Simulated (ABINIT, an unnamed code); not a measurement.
## CaF2 (Fluorite): G0W0 on several meshes in ABINIT

Aim: the GW shift of CaF2 (Fluorite) against the k mesh.

Calculated with ABINIT 10.8.3; PBE and many-body steps on it, plane waves.

This is a report of a sequence of runs, with most program output left out.

## Step 1: Starting point

It takes space group Fm-3m (No. 225, cubic). The conventional cell has a = 5.462 Å, b = 5.462 Å, c = 5.462 Å, α = 90.00°, β = 90.00°, γ = 90.00°. Nearest to Ca lie 8 F at 2.37 Å. Nearest to F lie 4 Ca at 2.37 Å. Farther neighbours and most contacts between anions are not listed.

Coordinates:

```cif
data_structure
_symmetry_space_group_name_H-M 'Fm-3m'
_symmetry_Int_Tables_number 225
_cell_length_a 5.4620
_cell_length_b 5.4620
_cell_length_c 5.4620
_cell_angle_alpha 90.000
_cell_angle_beta 90.000
_cell_angle_gamma 90.000
_cell_volume 162.95
loop_
_atom_site_label
_atom_site_type_symbol
_atom_site_symmetry_multiplicity
_atom_site_Wyckoff_symbol
_atom_site_fract_x
_atom_site_fract_y
_atom_site_fract_z
_atom_site_occupancy
Ca1 Ca 4 a 0.00000 0.00000 0.00000 1
F1 F 8 c 0.25000 0.75000 0.75000 1
```

The cell and positions come from the Crystallography Open Database and are kept as given unless a step says otherwise.

## Step 2: Empty states on the mesh, 6×6×6 mesh, 385 bands

This step: ABINIT 10.8.3; DFT, PBE, plane waves, norm-conserving pseudopotentials.

The sums over transitions need many empty states on a uniform mesh; this step solves for them.

File run.abi:

```
acell 3*1.0 Angstrom
rprim 
  -0.000000000000 2.731000000000 2.731000000000
  2.731000000000 0.000000000000 2.731000000000
  2.731000000000 2.731000000000 -0.000000000000
ntypat 2
znucl 20 9
natom 3
typat 1 2 2
xred 
  0.000000000000 0.000000000000 0.000000000000
  0.250000000000 0.250000000000 0.250000000000
  0.750000000000 0.750000000000 0.750000000000
pp_dirpath "pseudos"
pseudos "Ca.upf, F.upf"
ecut 36
ngkpt 6 6 6
nshiftk 1
shiftk 0 0 0
kptopt 1
chksymbreak 0
irdden 1
istwfk *1
nband 385
prtvol 0
optdriver 6
gwr_task "HDIAGO"
paral_kgb 0
occopt 1
indata_prefix "in"
outdata_prefix "out"
tmpdata_prefix "tmp"
```

Started as:

```bash
$ OMP_NUM_THREADS=1 mpirun -n 4 abinit run.abi > log
```

Run time: 66 s. Hardware: 4 MPI ranks of Intel Xeon 6975P-C (Granite Rapids), shared host; peak memory 2 GiB; 4.3 min of CPU time.

Numbers from this step:

```
gap                                                           : 7.332 eV
k of the valence top                                          : 0.5, 0.5, 0
k of the conduction bottom                                    : 0, 0, 0
least direct gap                                              : 7.585 eV
k points computed                                             : 16
lowest point of the top converged band, above the valence top : 240.7299 eV
```

On this mesh the gap is 7.332 eV.

The density comes from a self-consistent run that is not shown.

## Step 3: Screening, 6×6×6 mesh, 161 bands, screening to 212.2 eV

The RPA dielectric matrix is built and inverted for each q.

This step: RPA screening on PBE, plane waves, norm-conserving pseudopotentials.

run.abi, as its differences from that of step 2:

```diff
@@ -21,10 +21,11 @@
 chksymbreak 0
-irdden 1
 istwfk *1
-nband 385
-prtvol 0
-optdriver 6
-gwr_task "HDIAGO"
-paral_kgb 0
 occopt 1
+irdwfk 1
+optdriver 3
+nband 161
+ecuteps 7.8
+inclvkb 2
+awtr 1
+symchi 1
 indata_prefix "in"
```

Run time: 5.5 min. Hardware: 4 MPI ranks; peak memory 2 GiB.

This step gave:

```
ε∞ with local fields, on this mesh, along the program's q direction : 2.179
the same without local fields                                       : 2.365
plasma frequency                                                    : 28.50 eV
plane waves in the screening matrix                                 : 283
```

Local fields lower ε∞ by 8 %.

## Step 4: 6×6×6

The self-energy is evaluated for the states that the input lists, and the levels follow from it, in one-shot runs by the linearised quasiparticle equation.

This step: G0W0 on PBE, plane waves, norm-conserving pseudopotentials.

run.abi, as its differences from that of step 3:

```diff
@@ -24,8 +24,17 @@
 irdwfk 1
-optdriver 3
+optdriver 4
 nband 161
+gwcalctyp 0
+ecutsigx 36
+symsigma 1
+nkptgw 2
+kptgw 
+  0.5000000000 0.5000000000 0.0000000000
+  0.0000000000 0.0000000000 0.0000000000
+bdgw 
+  10 14
+  10 15
 ecuteps 7.8
-inclvkb 2
-awtr 1
-symchi 1
+irdscr 1
+ppmodel 1
 indata_prefix "in"
```

Run time: 34 s. Hardware: 4 MPI ranks; peak memory 2 GiB.

Numbers from this step:

```yaml
g0w0_gap_on_the_points_computed: 10.34 eV
starting_gap_on_the_mesh: 7.332 eV
k_of_the_valence_top: 0.5, 0.5, 0
k_of_the_conduction_bottom: 0, 0, 0
z_at_the_valence_top: 0.813
z_at_the_conduction_bottom: 0.89
least_direct_g0w0_gap_on_the_computed_points: 10.66 eV
```

The gap on the mesh goes from 7.33 eV to 10.34 eV, a correction of +3.01 eV.

## Step 5: Empty states on the mesh, 4×4×4 mesh, 169 bands

This step: DFT, PBE, plane waves, norm-conserving pseudopotentials.

run.abi, as its differences from that of step 4:

```diff
@@ -16,3 +16,3 @@
 ecut 36
-ngkpt 6 6 6
+ngkpt 4 4 4
 nshiftk 1
@@ -21,20 +21,10 @@
 chksymbreak 0
+irdden 1
 istwfk *1
+nband 169
+prtvol 0
+optdriver 6
+gwr_task "HDIAGO"
+paral_kgb 0
 occopt 1
-irdwfk 1
-optdriver 4
-nband 161
-gwcalctyp 0
-ecutsigx 36
-symsigma 1
-nkptgw 2
-kptgw 
-  0.5000000000 0.5000000000 0.0000000000
-  0.0000000000 0.0000000000 0.0000000000
-bdgw 
-  10 14
-  10 15
-ecuteps 7.8
-irdscr 1
-ppmodel 1
 indata_prefix "in"
```

Wall time 31 s (4 MPI ranks); peak memory 2 GiB; 2.1 min of CPU time.

This step gave:

```
gap                                                           : 7.332 eV
k of the valence top                                          : 0.5, 0.5, 0
k of the conduction bottom                                    : 0, 0, 0
least direct gap                                              : 7.585 eV
k points computed                                             : 8
lowest point of the top converged band, above the valence top : 129.6972 eV
```

On this mesh the gap is 7.332 eV.

## Step 6: Screening, 4×4×4 mesh, 161 bands, screening to 212.2 eV

This step: RPA screening on PBE, plane waves, norm-conserving pseudopotentials.

run.abi, as its differences from that of step 5:

```diff
@@ -21,10 +21,11 @@
 chksymbreak 0
-irdden 1
 istwfk *1
-nband 169
-prtvol 0
-optdriver 6
-gwr_task "HDIAGO"
-paral_kgb 0
 occopt 1
+irdwfk 1
+optdriver 3
+nband 161
+ecuteps 7.8
+inclvkb 2
+awtr 1
+symchi 1
 indata_prefix "in"
```

It took 48 s on 4 MPI ranks; peak memory 1.1 GiB.

This step gave:

```yaml
eps_infinity_with_local_fields_on_this_mesh_along_the_program_s_q_direction: 2.178
the_same_without_local_fields: 2.364
plasma_frequency: 28.50 eV
plane_waves_in_the_screening_matrix: 283
```

## Step 7: 4×4×4

This step: G0W0 on PBE, plane waves, norm-conserving pseudopotentials.

run.abi, as its differences from that of step 6:

```diff
@@ -24,8 +24,17 @@
 irdwfk 1
-optdriver 3
+optdriver 4
 nband 161
+gwcalctyp 0
+ecutsigx 36
+symsigma 1
+nkptgw 2
+kptgw 
+  0.5000000000 0.5000000000 0.0000000000
+  0.0000000000 0.0000000000 0.0000000000
+bdgw 
+  10 14
+  10 15
 ecuteps 7.8
-inclvkb 2
-awtr 1
-symchi 1
+irdscr 1
+ppmodel 1
 indata_prefix "in"
```

It took 17 s on 4 MPI ranks; peak memory 1.1 GiB; 67 s of CPU time.

Numbers from this step:

```
G0W0 gap on the points computed              : 10.32 eV
starting gap on the mesh                     : 7.332 eV
k of the valence top                         : 0.5, 0.5, 0
k of the conduction bottom                   : 0, 0, 0
Z at the valence top                         : 0.814
Z at the conduction bottom                   : 0.89
least direct G0W0 gap on the computed points : 10.64 eV
```

Against G0W0 in ABINIT (6×6×6 mesh, 161 bands, screening to 212.2 eV, Godby-Needs plasmon pole), the gap moves by −0.018 eV.

## Step 8: Side by side

Times are wall times on 4 MPI ranks of Intel Xeon 6975P-C (Granite Rapids), shared host, good to a factor of about two. A run's time includes the screening step that it read.

```
  run   mesh  bands  screening cutoff (eV)  DFT gap (eV)  gap on the mesh (eV)  direct (eV)  ε∞ used   time
6×6×6  6×6×6    161                  212.2         7.332                10.341       10.661     2.18  6 min
4×4×4  4×4×4    161                  212.2         7.332                10.323       10.644     2.18   66 s
```

## Step 9: What came out

| Property | Result |
| --- | --- |
| 6×6×6 | 10.341 eV |
| 4×4×4 | 10.323 eV |
| known limits | not at the basis limit; coarse k mesh |

**Reading.** 4×4×4: −0.018 eV against 6×6×6. Bands and cutoff are finite, so the gap is not at the basis limit. The miss can reach some tenths of an eV and take either sign; the mesh is an error of its own. In the G0W0 runs levels were corrected at 2 k points alone, so a gap called «on the mesh» is the least over those, and an edge elsewhere would be missed.

[Paths, hosts, dates, memory and timing lines, banners, echoed tables and standing remarks are left out of the program output.]

[Logs are printed without paths, hosts, clocks, repeated set-up lines and the standing remarks that a program may print on its own settings, such as how far it seeks lower states.]

[Runs of the session that timed out or met a known fault of the program may be left out.]

[Hosts, paths, dates, database ids (printed as entryN), source tags and the programs' standing remarks are cut or masked in the printed files.]

[G0W0 gaps are taken among the corrected bands and points alone; a level outside them can change the order at an edge.]

[Where the unnamed code stands beside ABINIT at settings called matched, ABINIT's density can come from a denser mesh and the files from another edition; pairs whose starting gaps differed by over 0.03 eV were left out, so agreement reads better than it is.]
